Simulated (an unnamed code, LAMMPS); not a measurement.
# Localised basis functions on amorphous polystyrene (as short chains C34H38) at 300 K (144 atoms)

Wanted: errors and times of a linear-scaling basis for amorphous polystyrene (as short chains C34H38) at 300 K (144 atoms). A setting counts as converged where the r.m.s. difference of forces stays under 1 % of the r.m.s. force.

Main program and level: unnamed code; Kohn-Sham DFT, PBE+D4, PAW (set soft_2), plane waves.

### Step 1. The starting structure

The cell holds 144 atoms: 68 C and 76 H. Its edges and angles: a = 11.451 Å, b = 11.451 Å, c = 11.451 Å, α = 90.0°, β = 90.0°, γ = 90.0°. 2 polystyrene chains of 4 units with methyl end groups placed at random, at 0.988 g/cm³; overlaps pushed apart, then 20 ps at 800 K with MMFF94 bonds, angles, torsions, charges and radii (Halgren, J. Comput. Chem. 17, 490 (1996)) in harmonic and 12-6 forms. Snapshot after 30 ps at 300 K and fixed volume.

What the set-up can't give: The network of contacts between molecules at the start is that of the classical potential that made the cell, and needn't be the one that DFT or experiment would give. The density was typed from a rule of thumb and may lie off the real one at this temperature. The Brillouin zone is sampled at Γ only, in a cell whose shortest periodic width is 11 Å.

### Step 2. How the cell was made

A classical potential supplies the starting structure, since it reaches far longer times than DFT.

This step: classical MD, MMFF94 bonds, angles, torsions, charges and radii (Halgren, J. Comput. Chem. 17, 490 (1996)) in harmonic and 12-6 forms; charges of ions scaled by 0.8 (LAMMPS 22 Jul 2025 - Update 4).

in.lmp

```
# amorphous polystyrene
units real
atom_style full
boundary p p p
bond_style harmonic
angle_style harmonic
dihedral_style opls
improper_style harmonic
special_bonds lj 0 0 0.5 coul 0 0 0.75
read_data data.lmp
neigh_modify delay 0 every 1 check yes one 4000
comm_modify cutoff 12.0
timestep 0.5
thermo_style custom step time temp pe press density
thermo_modify norm yes
# push overlapping molecules apart
pair_style soft 2.6
pair_coeff * * 0.0
variable a equal ramp(1,60)
fix ad all adapt 1 pair soft a * * v_a
velocity all create 800 349288 mom yes dist gaussian
fix lim all nve/limit 0.03
fix lan all langevin 800 800 50 349289 zero yes
thermo 1000
run 3000 post no
unfix ad
pair_style lj/cut/coul/long 9.0
pair_modify mix arithmetic tail yes
pair_coeff 1 1 0.0678 3.3680   # C
pair_coeff 2 2 0.0678 3.5860   # C
pair_coeff 3 3 0.0216 2.5400   # H
kspace_style pppm 1.0e-4
thermo 100
minimize 1e-5 1e-3 300 3000
# [... 15 lines left out ...]
compute msd all msd com yes
thermo 7500
fix md all nvt temp 300 300 100
run 30000 post no
print "== T300: mean square displacement over the hold $(c_msd[4]:%.2f) A^2"
unfix md
uncompute msd
write_dump all custom T300.dump id type xs ys zs modify sort id
```

On the command line:

```console
> lmp -in in.lmp -log none -nocite
```

Numbers of over 12 decimals in the logs are rounded to 6 here.

The log of the run:

```text
LAMMPS (22 Jul 2025 - Update 4)
Reading data file ...
  orthogonal box = (0 0 0) to (11.45088 11.45088 11.45088)
  144 atoms
  orthogonal box = (0 0 0) to (11.45088 11.45088 11.45088)
  150 bonds
  264 angles
  402 dihedrals
  48 impropers
   Step          Time           Temp          PotEng         Press         Density
         0   0              800            0.85196355    -22919.808      0.98800019
      1000   500            730.25628      2.7249312      19406.388      0.98800019
      2000   1000           593.01088      2.9462686      35665.535      0.98800019
      3000   1500           540.06002      2.9196952      24969.052      0.98800019
PPPM initialization ...
  G vector (1/distance) = 0.26628207
  grid = 5 5 5
  estimated relative force accuracy = 1.3831056e-05
   Step          Time           Temp          PotEng         Press         Density
[... 14 lines left out ...]
      2000   1000           605.26477      2.3372291      4235.6168      0.98800019
   Step          Time           Temp          PotEng         Press         Density
      2000   1000           605.26477      2.3372291      4235.6168      0.98800019
[... 5 lines left out ...]
   Step          Time           Temp          PotEng         Press         Density
[... 4 lines left out ...]
   Step          Time           Temp          PotEng         Press         Density
[... 2 lines left out ...]
     52500   51500          329.59911      1.1548569      2190.2788      0.98800019
     60000   59000          317.7965       1.0733488      3785.6099      0.98800019
     67500   66500          264.92999      1.1462928      9152.6357      0.98800019
     72000   71000          309.76546      1.1234271      9056.3619      0.98800019
== T300: mean square displacement over the hold 0.45 A^2
```

The input also reads data.lmp (atoms, bonds and types; not printed here).

### Step 3. Plane-wave single point

The first run uses the default basis; a harder plane-wave run follows as the reference for the support functions.

input.yaml

```yaml
crystal:
  lattice:
    - [11.45088, 0.0, 0.0]
    - [0.0, 11.45088, 0.0]
    - [0.0, 0.0, 11.45088]
  atoms:
    - { symbol: C, position: [0.9263, 0.91661, 0.46828] }
    - { symbol: C, position: [0.99024, 0.85116, 0.37088] }
    - { symbol: C, position: [0.09272, 0.92412, 0.32679] }
    - { symbol: C, position: [0.17243, 0.95401, 0.42767] }
    - { symbol: C, position: [0.20632, 0.87305, 0.51306] }
    - { symbol: C, position: [0.28707, 0.90283, 0.60092] }
    - { symbol: C, position: [0.31164, 0.01989, 0.61891] }
    - { symbol: C, position: [0.25386, 0.10587, 0.55502] }
    - { symbol: C, position: [0.18676, 0.06936, 0.46001] }
    - { symbol: C, position: [0.15737, 0.84411, 0.23534] }
    - { symbol: C, position: [0.24876, 0.9085, 0.17405] }
    - { symbol: C, position: [0.32958, 0.83113, 0.09887] }
    - { symbol: C, position: [0.43833, 0.87393, 0.07205] }
    - { symbol: C, position: [0.51191, 0.81351, 0.00473] }
    - { symbol: C, position: [0.4831, 0.70443, 0.9655] }
    - { symbol: C, position: [0.37387, 0.66132, 0.99745] }
    - { symbol: C, position: [0.29726, 0.71878, 0.06411] }
    - { symbol: C, position: [0.20477, 0.01702, 0.1008] }
    - { symbol: C, position: [0.08976, 0.01003, 0.03412] }
    - { symbol: C, position: [0.05998, 0.12744, 0.98153] }
    - { symbol: C, position: [0.98513, 0.20103, 0.0447] }
    - { symbol: C, position: [0.95726, 0.31011, 0.00274] }
    - { symbol: C, position: [0.01465, 0.35281, 0.9076] }
    - { symbol: C, position: [0.09802, 0.28587, 0.84852] }
    - { symbol: C, position: [0.10822, 0.1686, 0.8744] }
    - { symbol: C, position: [0.10045, 0.90983, 0.94239] }
    - { symbol: C, position: [0.99993, 0.90623, 0.85029] }
    - { symbol: C, position: [0.99813, 0.79331, 0.77757] }
    - { symbol: C, position: [0.10024, 0.72709, 0.76421] }
    - { symbol: C, position: [0.10594, 0.6329, 0.68815] }
    - { symbol: C, position: [0.00684, 0.58879, 0.64734] }
    - { symbol: C, position: [0.90053, 0.64591, 0.67181] }
    [... 106 atom lines left out ...]
    - { symbol: H, position: [0.55511, 0.48421, 0.78614] }
    - { symbol: H, position: [0.38781, 0.35724, 0.71817] }
    - { symbol: H, position: [0.29497, 0.39352, 0.53406] }
    - { symbol: H, position: [0.18908, 0.58136, 0.42431] }
    - { symbol: H, position: [0.20216, 0.56903, 0.26366] }
    - { symbol: H, position: [0.22785, 0.45098, 0.35967] }
kpoints:
  mp_grid: { grid: [1, 1, 1] }
hamiltonian:
  xc: pbe
  dispersion: d4
scf:
  occupations: { method: gaussian, width: 0.05 }
output:
  forces: true
  stress: true
  populations: true
  dos:
    method: { smearing: { sigma: 0.15 } }
    de: 0.1
    projected: { site_lists: { C: [C], H: [H] } }
  eigenvalues: true
  write_density: true
  write_potential: true
  volumetric_format: npy
```

On the command line:

```console
> dft run input.yaml --threads 4 --pin off --max-ram 15872MiB --backend cpu --events-out ev --progress --plain --runs-dir out
```

The log of the run:

```text
Engine: dft, aarch64-unknown-linux-gnu
Pseudopotentials: kind: paw
Pseudopotential: C, paw, valence charge 4, recommended cutoff 420 eV (normal), C.paw
Pseudopotential: H, paw, valence charge 1, recommended cutoff 420 eV (normal), H.paw
Functional definition: PBE
  parameter kappa = 0.804
  parameter beta = 0.066725
  exchange = pbe_x(kappa = kappa, mu = beta*pi^2/3)
  correlation = pbe_c(beta = beta)
Crystal: 144 atoms, lattice volume = 1501.470 Å³
Basis set: ecut = 420 eV, 29423 PW (Γ), exchange–correlation on 160×160×160 points (8 copies of the dense FFT grid, shifted against one another)
Bands: 318, of which v1, the nominal top of the filled ones, is band 174 counted from 1 (173 counted from 0)
Symmetry: 1 space group operations
Space group: P1 (ITA 1), of the structure as read, at distance tolerance 1.1e-4 Å
k-points: 1
Non-local potential: C, projectors of the file, l = 0: 2, l = 1: 2, l = 2: 1
Non-local potential: H, projectors of the file, l = 0: 2, l = 1: 1
PAW form: soft (Blöchl's): semilocal exchange-correlation on the pseudo side does not see the compensation charge
PAW one-centre angular grid: C, 110 points (default); XC on 64 Gauss nodes
PAW one-centre angular grid: H, 110 points (default); XC on 64 Gauss nodes
Initial density: superposition of atomic densities (neutral atoms: chi_scale 0, normalization atom), corrected by the library's trained network
Initial wavefunctions: pseudopotential atomic-orbital guess
Functional: x = pbe(κ = 0.804, μ = 0.219515), c = pbe(β = 0.066725)
SCF iter   1: F=—  HF=-18282.028559 eV  |F-HF|=—  |Δ(HF+E_count)|=         —  Δρ=3.41e-3  dr2=2.40e-1  ethr=1.77e-3  ⟨swp⟩=6.0  Hψ=1481  notcnv=0  defer=63
preconditioner: auto → Resta (q_TF=auto, 2.138 Å⁻¹)  ε∞=2.4  [insulator: Δε(μ)=4.197 eV  Ē_g=15.138 eV  σ=0.050 eV  W_gap=1.00  n_scr=250 (ndim 8)  ℏωp=17.9 eV  f_vac=0.239  D(μ)=0.00/eV (n_scr^D=0)  ε∞_Penn≈2.4]
SCF iter   2: F=—  HF=-18282.011396 eV  |F-HF|=—  |Δ(HF+E_count)|=   1.72e-2  Δρ=1.67e-3  dr2=4.96e-2  ethr=6.91e-5  ⟨swp⟩=3.0  Hψ=548  notcnv=0  defer=132
SCF iter   3: F=—  HF=-18282.024546 eV  |F-HF|=—  |Δ(HF+E_count)|=   1.32e-2  Δρ=6.08e-4  dr2=8.43e-3  ethr=1.42e-5  ⟨swp⟩=2.0  Hψ=300  notcnv=0  defer=132
SCF iter   4: F=—  HF=-18282.026105 eV  |F-HF|=—  |Δ(HF+E_count)|=   1.56e-3  Δρ=1.99e-4  dr2=1.07e-3  ethr=2.42e-6  ⟨swp⟩=2.0  Hψ=333  notcnv=0  defer=132
SCF iter   5: F=—  HF=-18282.026165 eV  |F-HF|=—  |Δ(HF+E_count)|=   6.03e-5  Δρ=8.82e-5  dr2=1.79e-4  ethr=3.07e-7  ⟨swp⟩=2.0  Hψ=336  notcnv=0  defer=132
SCF iter   6: F=—  HF=-18282.026122 eV  |F-HF|=—  |Δ(HF+E_count)|=   4.27e-5  Δρ=2.71e-5  dr2=1.67e-5  ethr=5.13e-8  ⟨swp⟩=2.0  Hψ=349  notcnv=0  defer=132
SCF iter   7: F=—  HF=-18282.026316 eV  |F-HF|=—  |Δ(HF+E_count)|=   1.93e-4  Δρ=1.07e-5  dr2=2.84e-6  ethr=4.79e-9  ⟨swp⟩=2.0  Hψ=468  notcnv=0  defer=135
SCF iter   8: F=—  HF=-18282.026314 eV  |F-HF|=—  |Δ(HF+E_count)|=   1.67e-6  Δρ=3.75e-6  dr2=3.51e-7  ethr=8.15e-10  ⟨swp⟩=2.0  Hψ=336  notcnv=0  defer=135
SCF iter   9: F=-18282.026313 eV  HF=-18282.026314 eV  |F-HF|=7.78e-8  |Δ(HF+E_count)|=   3.52e-7  Δρ=1.41e-6  dr2=4.99e-8  ethr=2.87e-11  ⟨swp⟩=24.0  Hψ=2708  notcnv=0
SCF 1 converged in 9 iterations: F = -18282.026313 eV  dr2 = 4.99e-8
  greatest PAW one-centre occupation: 0.694 electrons in one spin orbital (limit 2), on the C atom at site 12 (counted from 0), in its partial waves of l = 0
WARN: The input density's exchange-correlation potential varies sharply where the density is thin. Do not read a vacuum level from v_tot or v_xc, or from such a field of the output density. On a cell that repeats whose density bears no net charge and no dipole along the vacuum's axis use v_es (v_loc + v_h of the components); [...]
SCF converged after 9 iterations
Free energy (F): -18282.026313 eV
Harris-Foulkes:  -18282.026314 eV  (|F-HF|=7.78e-8)
Internal energy: -18282.026313 eV  (E = F + TS)
E sigma→0 (E₀):  -18282.026313 eV
Fermi energy:    1.464753 eV
--- Per-component energies (eV) ---
  E_band       = -2410.591119
  E_kinetic    = 7283.260486
  E_local      = -24699.098590  (includes V_loc(G=0)·N_el)
  E_nonlocal   = 1998.817884
  E_hartree    = 9234.852922
  E_xc         = -3963.582153
  E_vxc        = -4940.755757  (∫ρ·V_xc dr)
  E_paw        = -6803.771072  (= ΣΔE_a)
  E_vpaw       = -522.406807  (= ΣTr[D̂ρ^β])
  E_aug_tail   = -0.106209  (compensation charges beyond the density's cutoff)
  E_ewald      = -1323.684778
  E_disp       = -8.714804  (pairwise vdW)
  E_smearing   = -0.000000  (= −TS)
  E_closure    = 0.000000  (closes the sum)
  Σ components = -18282.026313   (vs F -18282.026313, Δ=0.00e0)
--- Forces (eV/Å), atoms counted from 1 ---
  atom   1  C     -1.11336784     0.09852165     1.28139563
  atom   2  C     -0.94587781    -0.36973829     1.21481373
  atom   3  C      0.42411270    -1.95387287     0.32370874
  atom   4  C     -1.29962128    -0.19107500     1.15388587
  atom   5  C      1.25078953    -2.08371666    -0.20162383
  atom   6  C     -0.76947388     0.32699847    -1.05165357
  atom   7  C      0.01161792     0.33566810     0.78712783
  atom   8  C      0.46482605    -0.47936362    -0.26869514
  atom   9  C      1.07082370     0.58508490    -0.04856963
  atom  10  C     -1.03773088     0.10924303     1.52514694
  atom  11  C      1.14833925     0.29009325    -2.72839057
  atom  12  C     -1.77977471     0.49848241     1.30913022
  atom  13  C     -1.03209408     1.20360068     0.99273090
  atom  14  C      3.42543501    -0.28691091    -1.74537309
[...]
atom 143  H     -0.02288021     0.03091047     0.18109908
  atom 144  H     -0.54344381    -1.03895590    -0.11549469
  max |Σ_I F_I| component: 5.79e-5 eV/Å
--- Stress (GPa, compression-positive) ---
        2.966461       0.137840      -1.442051
        0.137840       3.869184       0.393561
       -1.442050       0.393562       3.085232
  P = ⅓ Tr σ = 3.3070 GPa (33.070 kbar)
--- Band table (eV) ---
  k-point 0: bands = ["-16.6995", "-16.6165", "-16.5340", "-16.4398", [... 302 levels ...], "11.1805", "11.2123", "11.2215", "11.2722", "11.2970", "11.3458", "11.3938", "11.4450", "11.4533", "11.5230", "11.5464", "11.5677"]
--- Löwdin populations: 144 sites ---
  site symbol       q [e]
     0      C      4.4479
     1      C      4.2475
     2      C      4.0936
[...]
143      H      0.8185
  spilling = 0.011713 (of n_electrons = 348.000000)
```

The job ended after 17 s (4 threads of Arm Neoverse V2, shared host; peak memory 1.6 GiB; 67 s of CPU time).

In the SCF lines HF is the Harris–Foulkes energy and dr2 the Hartree energy of the density residual, in eV; the loop may stop once dr2 is under the threshold and the program's other checks hold. Hψ counts applications of the Hamiltonian.

The program notes that the exchange-correlation potential is rough where the density is thin.

Numbers from this run:

| Item | Value |
| --- | --- |
| free energy | -18282.0263 eV |
| free energy per atom | -126.9585 eV/atom |
| SCF cycles | 9 |
| pressure | 3.307 GPa |
| r.m.s. force component | 0.9346 eV/Å |
| longest force | 3.855 eV/Å |
| Fermi energy | 1.465 eV |
| gap (highest filled to lowest empty level) | 4.065 eV |
| spilling of the projection | 0.01171 |

The r.m.s. force component of 0.93 eV/Å sets the scale for the differences below.

### Step 4. Plane waves at 750 eV (750 eV)

The grid of the support functions holds more waves than the default cutoff, so they are judged against a harder plane-wave run.

input.yaml, the sections that differ from step 3:

```yaml
output:
  forces: true
  eigenvalues: true
basis:
  ecutwfc: "750 eV"
# crystal, kpoints, hamiltonian, scf: as in step 3
```

The log of the run:

```text
[...]
Crystal: 144 atoms, lattice volume = 1501.470 Å³
Basis set: ecut = 750 eV, 69983 PW (Γ), exchange–correlation on 216×216×216 points (8 copies of the dense FFT grid, shifted against one another)
Bands: 318, of which v1, the nominal top of the filled ones, is band 174 counted from 1 (173 counted from 0)
Symmetry: 1 space group operations
[...]
k-points: 1
[...]
SCF iter   1: F=—  HF=-18282.481013 eV  |F-HF|=—  |Δ(HF+E_count)|=         —  Δρ=3.55e-3  dr2=2.43e-1  ethr=1.77e-3  ⟨swp⟩=6.0  Hψ=1485  notcnv=0  defer=64
[...]
SCF iter   3: F=—  HF=-18282.471594 eV  |F-HF|=—  |Δ(HF+E_count)|=   1.16e-2  Δρ=6.18e-4  dr2=8.52e-3  ethr=1.44e-5  ⟨swp⟩=3.0  Hψ=310  notcnv=0  defer=16
automatic band count: iteration 3 solves 201 bands in place of 318: the levels show a gap, and the empty bands left out lie too high to hold charge; the band table lists the bands solved (type scf.n_extra_bands for more)
SCF iter   4: F=—  HF=-18282.473162 eV  |F-HF|=—  |Δ(HF+E_count)|=   1.57e-3  Δρ=2.02e-4  dr2=1.09e-3  ethr=2.45e-6  ⟨swp⟩=2.0  Hψ=333  notcnv=0  defer=16
[...]
SCF iter   9: F=-18282.474967 eV  HF=-18282.474967 eV  |F-HF|=8.32e-8  |Δ(HF+E_count)|=   3.59e-7  Δρ=1.54e-6  dr2=5.68e-8  ethr=2.87e-11  ⟨swp⟩=11.0  Hψ=875  notcnv=0
SCF 1 converged in 9 iterations: F = -18282.474967 eV  dr2 = 5.68e-8
[...]
SCF converged after 9 iterations
Free energy (F): -18282.474967 eV
[...]
Internal energy: -18282.474967 eV  (E = F + TS)
E sigma→0 (E₀):  -18282.474967 eV
Fermi energy:    1.464100 eV
[...]
Σ components = -18282.474967   (vs F -18282.474967, Δ=0.00e0)
--- Forces (eV/Å), atoms counted from 1 ---
  atom   1  C     -1.11814656     0.10608973     1.28986139
  atom   2  C     -0.94971043    -0.37915998     1.21024411
  atom   3  C      0.42151410    -1.94528238     0.32201344
  atom   4  C     -1.29828883    -0.19077454     1.15594645
[...]
atom 144  H     -0.54345187    -1.02933490    -0.11632406
  max |Σ_I F_I| component: 6.08e-5 eV/Å
--- Band table (eV) ---
[...]
```

Wall time 20 s (4 threads); peak memory 3.3 GiB; 76 s of CPU time.

Forces differ from the reference by 4.6 meV/Å r.m.s., 0.49 % of their size, within a tolerance of 1 %; the energy by -3.1 meV/atom.

[end of part 1 of 3]

[Logs are printed without paths, hosts, clocks, repeated set-up lines and the standing remarks that a program may print on its own settings, such as how far it seeks lower states.]

[Hosts, paths, dates, database ids (printed as entryN), source tags and the programs' standing remarks are cut or masked in the printed files.]

[The MMFF94 radii named for the starting cell were scaled by 0.96; in molecules described by MMFF94, hydrogen bound to N, O or S took a small fixed 12-6 site in their place.]
